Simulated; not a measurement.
# Formation energy and levels of the substitutional impurity P_O in Al2O3 (R-3c)

Charge states of P_O in Al2O3 (R-3c), set against the band edges. Model: a cell of 80 host atoms with 1 O taken out and 1 P put in.

Calculated with an electronic-structure code; place-levels on PBEsol runs: charge-transition levels and formation energies with image-charge correction and potential alignment at the atomic sites; PAW set soft_1.

Experimental background.

“Multi-petahertz electron interference in Cr:Al2O3 solid-state material” (2018, pmc:5906618) quotes from earlier work for Al2O3, alpha (corundum) (high-purity reference sample): band gap (optical band gap of host from absorption) 8.7 eV [literature value quoted for a high-purity sample; optical absorption edge, temperature …].

## 1. Starting point

The cell holds 80 atoms: 32 Al, 47 O and 1 P. Its edges and angles: a = 10.278 Å, b = 10.278 Å, c = 10.278 Å, α = 55.3°, β = 55.3°, γ = 55.3°. It derives from Al2O3 (space group R-3c). Nearest the centre at fractional (0.625, 0.278, 0.472): P49 at 0.00 Å, Al2 at 1.86 Å, Al41 at 1.86 Å, Al53 at 1.97 Å, Al54 at 1.97 Å, O16 at 2.53 Å, O80 at 2.53 Å, O58 at 2.62 Å.

Screening for the image-charge correction: ε∞ = (3.29, 3.29, 3.26), ε0 = (9.66, 9.66, 11.75), from a response run on this crystal (DFPT, PBEsol) at that run's own cell.

The cell's shortest repeat is 9.5 Å.

## 2. The runs of each charge state

Levels follow from differences of total energies between charge states, each relaxed by itself.

Each atom starts 0.05 Å or so off its site in a random direction: a symmetric start keeps its symmetry, and would miss off-centre moves and Jahn–Teller distortions. Forces are taken at one point at (¼, ¼, ¼). The cell holds 1 electron more than the neutral one, with a uniform background that keeps it neutral on the whole.

The sampling was tested on the host first: at the k-points planned (1x1x1 shifted 0.25 0.25 0.25) its energy lies 0.004 eV an atom from the dense-mesh value, under the bound of 0.02 eV set for this test; that bounds the host's error, not the defect's.

One of the inputs; charge, spin and start change from state to state.

File qm1.relax/input.yaml:

```yaml
crystal:
  lattice:
    - [4.77330533, 2.75586912, 8.67524507]
    - [-4.77330533, 2.75586912, 8.67524507]
    - [0.0, -5.51173823, 8.67524507]
  atoms:
    - { symbol: Al, position: [0.3239766, 0.3239766, 0.3239766] }
    - { symbol: Al, position: [0.4260234, 0.4260234, 0.4260234] }
[... 8 atom lines left out ...]
    - { symbol: Al, position: [0.3239766, 0.3239766, 0.8239766] }
[... 4 atom lines left out ...]
    - { symbol: O, position: [0.47208415, 0.125, 0.77791585] }
[... 1 atom line left out ...]
    - { symbol: O, position: [0.375, 0.22208415, 0.52791585] }
[... 1 atom line left out ...]
    - { symbol: O, position: [0.27791585, 0.47208415, 0.625] }
[... 5 atom lines left out ...]
    - { symbol: O, position: [0.47208415, 0.625, 0.27791585] }
[... 14 atom lines left out ...]
    - { symbol: Al, position: [0.8239766, 0.3239766, 0.3239766] }
[... 3 atom lines left out ...]
    - { symbol: O, position: [0.72208415, 0.02791585, 0.375] }
    - { symbol: O, position: [0.97208415, 0.125, 0.27791585] }
    - { symbol: O, position: [0.52791585, 0.375, 0.22208415] }
[... 1 atom line left out ...]
    - { symbol: P, position: [0.625, 0.27791585, 0.47208415] }
    - { symbol: O, position: [0.77791585, 0.47208415, 0.125] }
[... 2 atom lines left out ...]
    - { symbol: Al, position: [0.5739766, 0.0739766, 0.5739766] }
    - { symbol: Al, position: [0.6760234, 0.1760234, 0.6760234] }
[... 2 atom lines left out ...]
    - { symbol: O, position: [0.52791585, 0.375, 0.72208415] }
    - { symbol: O, position: [0.875, 0.22208415, 0.52791585] }
[... 3 atom lines left out ...]
    - { symbol: Al, position: [0.9260234, 0.9260234, 0.4260234] }
[... 2 atom lines left out ...]
    - { symbol: O, position: [0.72208415, 0.52791585, 0.375] }
[... 7 atom lines left out ...]
    - { symbol: Al, position: [0.5739766, 0.5739766, 0.5739766] }
[... 6 atom lines left out ...]
    - { symbol: O, position: [0.77791585, 0.97208415, 0.625] }
  host:
    repeats: [2, 2, 2]
    atoms:
      - { symbol: Al, position: [0.6479532, 0.6479532, 0.6479532] }
      - { symbol: Al, position: [0.8520468, 0.8520468, 0.8520468] }
      # ... 8 more atoms of the perfect host
total_charge: -1
basis:
  ecutwfc: 420
  xc_grid: 2
hamiltonian:
  xc: pbesol
  pseudopotentials: { kind: paw, paw: { folder: soft_1 }, xc_functional: pbe }
kpoints:
  mp_grid: { grid: [1, 1, 1], shift: [0.25, 0.25, 0.25] }
scf:
  occupations: { method: fixed }
  max_iter: 100
output:
  forces: true
  charged_corrections:
    epsilon: [3.29, 3.29, 3.26]
    static_epsilon: [9.66, 9.66, 11.75]
    defect_position: [0.625, 0.277916, 0.472084]
relax:
  f_tol: 0.02
  max_steps: 80
  random_displacement: { amplitude: 0.05, seed: 4403 }
checkpoint:
  write: "../qm1.relax.run"
  compress: false
  write_wavefunctions: true
  write_every: 100000
```

Command:

```console
dft run input.yaml --threads 4 --pin off --max-ram 7536MiB --backend cpu --events-out ev --progress --plain --runs-dir out
```

Defect states can disperse in a cell of this size, so the energy is taken again at a 2×2×2 shifted mesh, on the relaxed structure.

The run of this state that the levels use, under PBEsol:

File qm1.point/input.yaml:

```yaml
crystal:
  checkpoint: "../qm1.relax.run"
  host: checkpoint
total_charge: -1
basis:
  ecutwfc: 420
  xc_grid: 2
hamiltonian:
  xc: pbesol
  pseudopotentials: { kind: paw, paw: { folder: soft_1 }, xc_functional: pbe }
kpoints:
  mp_grid: { grid: [2, 2, 2], shift: [0.5, 0.5, 0.5] }
scf:
  occupations: { method: fermi_dirac, width: 0.01 }
  max_iter: 100
output:
  forces: true
  eigenvalues: true
  charged_corrections:
    epsilon: [3.29, 3.29, 3.26]
    static_epsilon: [9.66, 9.66, 11.75]
    defect_position: [0.625, 0.277916, 0.472084]
  eigenstates: { localisation: true }
  populations: true
  band_densities: [{ bands: [v1, v1] }, { bands: [c1, c1] }]
  write_density: true
  write_potential: true
  volumetric_format: npy
  elf: true
checkpoint:
  read: "../qm1.relax.run"
  write: "../qm1.point.run"
  compress: false
  write_wavefunctions: false
  write_every: 100000
```

Relaxations under PBEsol at one point at (¼, ¼, ¼); times on 4 threads of Arm Neoverse N1, shared host:

```
charge  moment (μB)  occupations    outcome  steps  largest displacement against the far atoms (Å)     time
    −1            0        fixed  converged      7                                            0.30     97 s
     0            1        fixed  converged      6                                            0.34    3 min
    +1            0        fixed  converged     13                                            0.60  3.1 min
    +1            2        fixed  converged      7                                            0.38  3.5 min
```

Single points under PBEsol at a 2×2×2 shifted mesh; times on 4 threads of Arm Neoverse N1, shared host:

```
charge  moment (μB)  occupations    outcome     time
    −1            0  fermi-dirac  converged  1.8 min
     0            1  fermi-dirac  converged  3.9 min
    +1            0  fermi-dirac  converged  1.9 min
    +1            2  fermi-dirac  converged  4.1 min
```

Distances (Å) from P49 to the nearest atoms after relaxation with PBEsol:

```
charge  moment (μB)       1.       2.       3.       4.       5.      6.
    −1            0  Al 2.09  Al 2.09  Al 2.17  Al 2.17   O 2.75  O 2.75
     0            1  Al 2.11  Al 2.11  Al 2.23  Al 2.24   O 2.73  O 2.73
    +1            0   O 1.85  Al 2.12  Al 2.17  Al 2.20  Al 2.35  O 2.62
    +1            2  Al 2.13  Al 2.13  Al 2.32  Al 2.33   O 2.65  O 2.65
```

## 3. place-levels, PBEsol

A charged cell interacts with its images and the background, and its potential has another zero than the host's. place-levels removes the first by a point-charge model, screened by the static dielectric constant since the ions have relaxed around the charge, and the second by comparing potentials at atoms far from the defect.

The host is a run of the defect-free crystal in the same cutoffs, grids and k-points, so that basis and sampling errors cancel in part in the differences. The host is run in a cell of 10 atoms on a matching mesh. Its band edges are searched through the zone by a band path, so the gap is smaller than, or equal to, that on the mesh. Chemical potentials are energies per atom of O (O2 molecule) and P (black phosphorus), run with the same functional and cutoff.

File levels.point.yaml:

```yaml
host:
  run: host.point.run
states: [qm1.point.run, q0_M1.point.run, qp1.point.run, qp1_M2.point.run]
geometry_from:
  qm1.point.run: qm1.relax.run
  q0_M1.point.run: q0_M1.relax.run
  qp1.point.run: qp1.relax.run
  qp1_M2.point.run: qp1_M2.relax.run
  host.point.run: host.relax.run
chemical_potentials:
  O:
    energy: -558.291301
    dataset: <sha256 of the dataset>
  P:
    energy: -740.035429
    dataset: "<sha256 of the dataset>"
epsilon: [3.29, 3.29, 3.26]
static_epsilon: [9.66, 9.66, 11.75]
vertical:
  - { from: qm1.point.run, to: qm1.point_neutral.run }
  - { from: qp1.point.run, to: qp1.point_neutral.run }
  - { from: qp1_M2.point.run, to: qp1_M2.point_neutral.run }
```

Command:

```console
dft place-levels levels.point.yaml -- --threads 4 --pin off --max-ram 7536MiB
```

Numbers of over 12 decimals in the logs are rounded to 6 here.

Output:

```text
[... repeated set-up lines and file paths are left out, and long positions are rounded to six places ...]
(+1/0) 2.622 eV above the valence edge, 3.416 eV under the conduction edge
(0/-1) 3.280 eV above the valence edge, 2.758 eV under the conduction edge
formation energy of charge +1: +8.044 eV with the Fermi level at the valence edge
formation energy of charge 0: +10.666 eV with the Fermi level at the valence edge
formation energy of charge -1: +13.946 eV with the Fermi level at the valence edge
vertical -1 to 0: no energy, since no alignment is typed
  the change from vertical[0].from (qm1.point.run) to vertical[0].to (qm1.point_neutral.run): by its potential at epsilon [3.29, 3.29, 3.26] it stands at 0.625 0.285 0.465, with an rms radius of about 1.5 Å (0.8 0.9 0.9 Å across the planes of the cell's [...]
vertical +1 to 0: no energy, since no alignment is typed
  the change from vertical[1].from (qp1.point.run) to vertical[1].to (qp1.point_neutral.run): by its potential at epsilon [3.29, 3.29, 3.26] it stands at 0.594 0.323 0.516, with an rms radius of about 1.9 Å (0.9 0.9 1.4 Å across the planes of the cell's [...]
vertical +1 to 0: no energy, since no alignment is typed
  the change from vertical[2].from (qp1_M2.point.run) to vertical[2].to (qp1_M2.point_neutral.run): by its potential at epsilon [3.29, 3.29, 3.26] it stands at 0.626 0.296 0.454, with an rms radius of about 2.1 Å (0.8 1.3 1.3 Å across the planes of the cell's [...]
  edges by pbesol, gap 6.038 eV; the host is sampled to repeats of 19.09 Å
  the defect's cells are sampled to repeats of 19.09 Å, like sampling
  charge +1: -44012.3688 eV with its correction of +0.321 eV, at epsilon [9.66, 9.66, 11.75], aligned at sites: +0.0918 eV, mean over 29 atomic sites at or beyond 4.77 Å from the defect at [0.6250, 0.2779, 0.4721], with +0.000000 for the charge's moments and [...]
  charge 0: +0.000 eV for its dipole among its images, +0.000 omitted
  charge -1: -43991.4562 eV with its correction of +0.080 eV, at epsilon [9.66, 9.66, 11.75], aligned at sites: +0.1487 eV, mean over 29 atomic sites at or beyond 4.77 Å from the defect at [0.6250, 0.2779, 0.4721], with +0.000000 for the charge's moments and [...]
  charge +1: states[3] (qp1_M2.point.run) stands 0.655 eV higher, with a moment of 2.00 μB against 0.00
  of states[2] (qp1.point.run): it parts from the run at its places by a charge that spreads by about 1.4 Å along one vector (1.4 Å or more is wide), by its potential at epsilon [3.29, 3.29, 3.26], taken for that of held ions (one typed too small widens it), [...]
  of states[0] (qm1.point.run): its displacements don't fall off away from the defect: farther atoms stand 0.019 Å off the host's places. [...]
  of states[3] (qp1_M2.point.run): its displacements don't fall off away from the defect: farther atoms stand 0.018 Å off the host's places. [...]
  of vertical[0].from (qm1.point.run): its displacements don't fall off away from the defect: farther atoms stand 0.019 Å off the host's places. [...]
  of vertical[0].to (qm1.point_neutral.run): its displacements don't fall off away from the defect: farther atoms stand 0.019 Å off the host's places. [...]
  of vertical[1].from (qp1.point.run): its displacements don't fall off away from the defect: farther atoms stand 0.035 Å off the host's places. [...]
  of vertical[1].to (qp1.point_neutral.run): its displacements don't fall off away from the defect: farther atoms stand 0.035 Å off the host's places. [...]
  of vertical[2].from (qp1_M2.point.run): its displacements don't fall off away from the defect: farther atoms stand 0.018 Å off the host's places. [...]
  of vertical[2].to (qp1_M2.point_neutral.run): its displacements don't fall off away from the defect: farther atoms stand 0.018 Å off the host's places. [...]
```

It took 0.7 s on 4 threads of Arm Neoverse N1, shared host.

Levels between the charges placed, in eV above the valence top:

```
        gap (eV)  (+1/0)  (0/−1)
PBEsol      6.04    2.62    3.28
```

Corrections by state:

```
charge  moment (μB)  image terms and alignment (eV)  band filling (eV)                                ε used  over the lowest of its charge, as the program ranks them, band filling apart (eV)
    +1          0.0                           0.321                  -  principal values (9.66, 9.66, 11.75)                                                                              0.000
     0          1.0                           0.000                  -                                     -                                                                              0.000
    −1          0.0                           0.080                  -  principal values (9.66, 9.66, 11.75)                                                                              0.000
    +1          2.0                           0.365                  -  principal values (9.66, 9.66, 11.75)                                                                              0.655
```

The charged structures listed were also run neutral, and place-levels reads from each pair, by the potential or the spins, how wide the charge is by which they differ; that can be the carrier of either run.

```
charge  rms radius (Å)  spread where it is widest against the cell (Å)  wide from (Å)  reading
    +1             1.9                                            1.43           1.36     wide
    −1             1.5                                            0.92           1.36   narrow
```

The neutral runs of these pairs need not share the spin of the lowest neutral state, and very wide values only mean spread over the cell.

From the program's caveats on the states, each cut to its opening words:

- charge +1: it parts from the run at its places by a charge that spreads by about 1.4 Å along one vector (1.4 Å or more is wide), by its potential at epsilon [3.29, 3.29, [...]
- charge +1: its alignment with the host at atomic sites is doubtful: the mean over the far sites moves by +0.0573 eV from their farther parts to their nearer, more than [...]
- charge +1: its displacements don't fall off away from the defect: farther atoms stand 0.035 Å off the host's places
- charge −1: its displacements don't fall off away from the defect: farther atoms stand 0.019 Å off the host's places
- charge +1 (2 μB): its displacements don't fall off away from the defect: farther atoms stand 0.018 Å off the host's places

The host's formation energy from the elements is -3.093 eV per atom; it sets how far the chemical potentials can move.

Limit set by the element alone; other compounds of these elements are not counted. Chemical potentials from the elements' reference states: Al 0.00 eV, O -5.15 eV, P 0.00 eV. Formation energies (Al-rich), with the Fermi level at the valence top and at the conduction bottom (gap 6.04 eV):

```
charge  at valence top (eV)  at conduction bottom (eV)  correction included (eV)
    +1                 2.89                       8.93                      0.32
     0                 5.51                       5.51                      0.00
    −1                 8.79                       2.75                      0.08
```

Fermi level (eV), lowest formation energy (eV) and a bar from the least value:
```
     0.00       2.89 #
     0.55       3.44 #######
     1.10       3.99 #############
     1.65       4.53 ###################
     2.19       5.08 #########################
     2.74       5.51 ##############################
     3.30       5.50 ##############################
     3.84       4.95 ########################
     4.39       4.40 ##################
     4.94       3.85 ############
     5.49       3.30 ######
     6.04       2.75
```

Limit set by the element alone; other compounds of these elements are not counted. Chemical potentials from the elements' reference states: O 0.00 eV, Al -7.73 eV, P 0.00 eV. Formation energies (O-rich), with the Fermi level at the valence top and at the conduction bottom (gap 6.04 eV):

```
charge  at valence top (eV)  at conduction bottom (eV)  correction included (eV)
    +1                 8.04                      14.08                      0.32
     0                10.67                      10.67                      0.00
    −1                13.95                       7.91                      0.08
```

| Fermi level (eV) | lowest formation energy (eV) |
| --- | --- |
| 0.00 | 8.04 |
| 0.55 | 8.59 |
| 1.10 | 9.14 |
| 1.65 | 9.69 |
| 2.19 | 10.24 |
| 2.74 | 10.67 |
| 3.30 | 10.65 |
| 3.84 | 10.10 |
| 4.39 | 9.55 |
| 4.94 | 9.00 |
| 5.49 | 8.46 |
| 6.04 | 7.91 |

## 4. Effect of the sampling

The relaxations' own energies give the levels at their sampling, for comparison.

File levels.relax_mesh.yaml:

```yaml
host:
  run: host.relax.run
states: [qm1.relax.run, q0_M1.relax.run, qp1.relax.run, qp1_M2.relax.run]
chemical_potentials:
  O:
    energy: -558.291301
    dataset: <sha256 of the dataset>
  P:
    energy: -740.035429
    dataset: "<sha256 of the dataset>"
```

Command:

```console
dft place-levels levels.relax_mesh.yaml -- --threads 4 --pin off --max-ram 7536MiB
```

Output:

```text
(+1/0) 2.639 eV above the valence edge, 3.397 eV under the conduction edge
(0/-1) 3.290 eV above the valence edge, 2.746 eV under the conduction edge
formation energy of charge +1: +8.034 eV with the Fermi level at the valence edge
formation energy of charge 0: +10.673 eV with the Fermi level at the valence edge
formation energy of charge -1: +13.964 eV with the Fermi level at the valence edge
  edges by pbesol, gap 6.036 eV; the host is sampled to repeats of 9.55 Å
[... the lines on each state left out ...]
```

Elapsed: 0.21 s, on 4 threads.

Levels between neighbouring charges, in eV above the valence top:

```
                        gap (eV)  (+1/0)  (0/−1)
one point at (¼, ¼, ¼)      6.04    2.64    3.29
  a 2×2×2 shifted mesh      6.04    2.62    3.28
```

Going from one point at (¼, ¼, ¼) to a 2×2×2 shifted mesh moves the levels that carry no band-filling term by up to 0.02 eV and formation energies against the elements by up to 0.02 eV.

## 5. Results

| Quantity | Value |
| --- | --- |
| gap of the host | 6.04 eV (PBEsol) |
| level (plus 1/0) | 2.62 eV above the valence top |
| level (0/minus 1) | 3.28 eV above the valence top |
| lowest of the charges placed, just above the valence top (0.02 eV) | +1 |
| lowest of the charges placed, just below the conduction bottom (0.02 eV) | −1 |
| lowest formation energy at mid-gap of the charges run, Al-rich | 5.51 eV |
| lowest formation energy at mid-gap of the charges run, O-rich | 10.67 eV |

In words: Of the charges placed (−1, 0 and +1), the lowest changes at 2.62 eV (+1/0) and 3.28 eV (0/−1) above the valence top, in a gap of 6.04 eV. Charges above +1 and below −1 were not placed, so these runs say nothing of levels that involve them. States placed: +1 at 0 μB and 2 μB; 0 at 1 μB; −1 at 0 μB. Other spin states or structures, where not listed, weren't placed. P is taken at its element; compounds, which aren't counted here, bound the chemical potentials and would shift these formation energies. Going from one point at (¼, ¼, ¼) to a 2×2×2 shifted mesh moves the levels that carry no band-filling term by up to 0.02 eV and formation energies against the elements by up to 0.02 eV. The program doubts the alignment of potentials for at least one state, a sign that the cell is small. What this leaves open: PBEsol makes the gap too small and tends to spread out bound carriers; where a gas molecule sets a chemical potential or the host's formation energy, its binding is uncorrected.

Comparison with the measured values:

| quantity | measured | PBEsol |
| --- | --- | --- |
| band gap (least gap of the host; the measured gap is an optical one, which needn't be the least gap) (eV) | 8.7 | 6.04 (-2.66 eV) |

Measured values from pmc:5906618 (2018).

**Verdict.** The band gap is off by -2.66 eV: a clear miss. Local and semilocal functionals usually give gaps below the measured ones. An optical gap can lie under the band gap by the exciton's binding. Zero-point and thermal motion shift the measured gap.

[Logs are printed without paths, hosts, clocks, repeated set-up lines and the standing remarks that a program may print on its own settings, such as how far it seeks lower states.]

[Hosts, paths, dates, database ids (printed as entryN), source tags and the programs' standing remarks are cut or masked in the printed files.]

[Where a table of states has a column of steps, it counts the stored structures, which are thinned; the runs took as many ionic steps or more.]

[A defect's name tells the site on which it was built; relaxed atoms can leave that site.]

[For some hosts the program warned that the k-mesh of the response run may be too coarse for force constants and the static dielectric constant; such warnings are not shown here.]
